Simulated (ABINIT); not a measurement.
A series of runs on MgO (Fm-3m).

```
Mg O
1.0
     0.00000    2.09700    2.09700
     2.09700    0.00000    2.09700
     2.09700    2.09700    0.00000
Mg O
1 1
Cartesian
  0.0000 0.0000 0.0000
  2.0970 2.0970 2.0970
```

The cell and positions are those that the Materials Project relaxed with its own functionals (PBE, PBE+U or r2SCAN), kept fixed.

G0W0 on LDA (6×6×6 mesh, Godby-Needs plasmon pole), bands and screening cutoff raised together. Program: ABINIT 10.8.3.

```tsv
run	1000 / bands	G0W0 gap (eV)
476 bands, screening to 598.7 eV	2.101	7.678
330 bands, screening to 466.9 eV	3.03	7.654
225 bands, screening to 359.2 eV	4.444	7.625
100 bands, screening to 203.5 eV	10	7.512
66 bands, screening to 149.7 eV	15.15	7.398
```

Fit the values against 1000 / bands by a straight line and predict the withheld run, 149 bands, screening to 269.4 eV (1000 / bands = 6.711). How good is the prediction?

Least squares: the means are x = 6.945 and y = 7.573 eV; Σ(x − x̄)(y − ȳ) = -2.578 and Σ(x − x̄)² = 121.7, so the slope is -0.02118.

G0W0: 7.721 −0.0212 x eV, with an r.m.s. residual of 0.002 eV. It predicts 7.578 eV; the run gave 7.581 eV, a miss of +0.003 eV, 1 % of the range of the series. The prediction is good.

The intercept estimates the gap at the basis limit on this mesh.

Limits: not at the basis limit.

Wall times in the study that this comes from, which may hold more runs than are used here (ABINIT, LDA, MgO, 2 atoms, cutoff 38 Ha), all on 4 MPI ranks of Arm Neoverse V2, shared host:

| run | k-mesh | bands | screening cutoff | frequencies | wall time |
| --- | --- | --- | --- | --- | --- |
| SCF | 8×8×8 | – | – | – | 3.9 s |
| states at fixed density | 6×6×6 | 484 | – | – | 11 s |
| screening | 6×6×6 | 66 | 5.5 Ha | plasmon pole | 31 s |
| G0W0 self-energy | 6×6×6 | 66 | 5.5 Ha | plasmon pole | 3.8 s |
| screening | 6×6×6 | 100 | 7.5 Ha | plasmon pole | 53 s |
| G0W0 self-energy | 6×6×6 | 100 | 7.5 Ha | plasmon pole | 7.5 s |
| screening | 6×6×6 | 149 | 9.9 Ha | plasmon pole | 92 s |
| G0W0 self-energy | 6×6×6 | 149 | 9.9 Ha | plasmon pole | 18 s |
| screening | 6×6×6 | 225 | 13.2 Ha | plasmon pole | 3 min |
| G0W0 self-energy | 6×6×6 | 225 | 13.2 Ha | plasmon pole | 64 s |
| screening | 6×6×6 | 330 | 17.2 Ha | plasmon pole | 7.1 min |
| G0W0 self-energy | 6×6×6 | 330 | 17.2 Ha | plasmon pole | 3.1 min |
| screening | 6×6×6 | 476 | 22 Ha | plasmon pole | 20 min |
| G0W0 self-energy | 6×6×6 | 476 | 22 Ha | plasmon pole | 9.8 min |

Each time is that of one step. Some steps read the files of earlier runs, which need not all be listed here.

[Paths, hosts, dates, memory and timing lines, banners, echoed tables and standing remarks are left out of the program output.]

[Logs are printed without paths, hosts, clocks, repeated set-up lines and the standing remarks that a program may print on its own settings, such as how far it seeks lower states.]

[Runs of the session that timed out or met a known fault of the program may be left out.]

[Hosts, paths, dates, database ids (printed as entryN), source tags and the programs' standing remarks are cut or masked in the printed files.]

[G0W0 gaps are taken among the corrected bands and points alone; a level outside them can change the order at an edge.]

[Where the unnamed code stands beside ABINIT at settings called matched, ABINIT's density can come from a denser mesh and the files from another edition; pairs whose starting gaps differed by over 0.03 eV were left out, so agreement reads better than it is.]
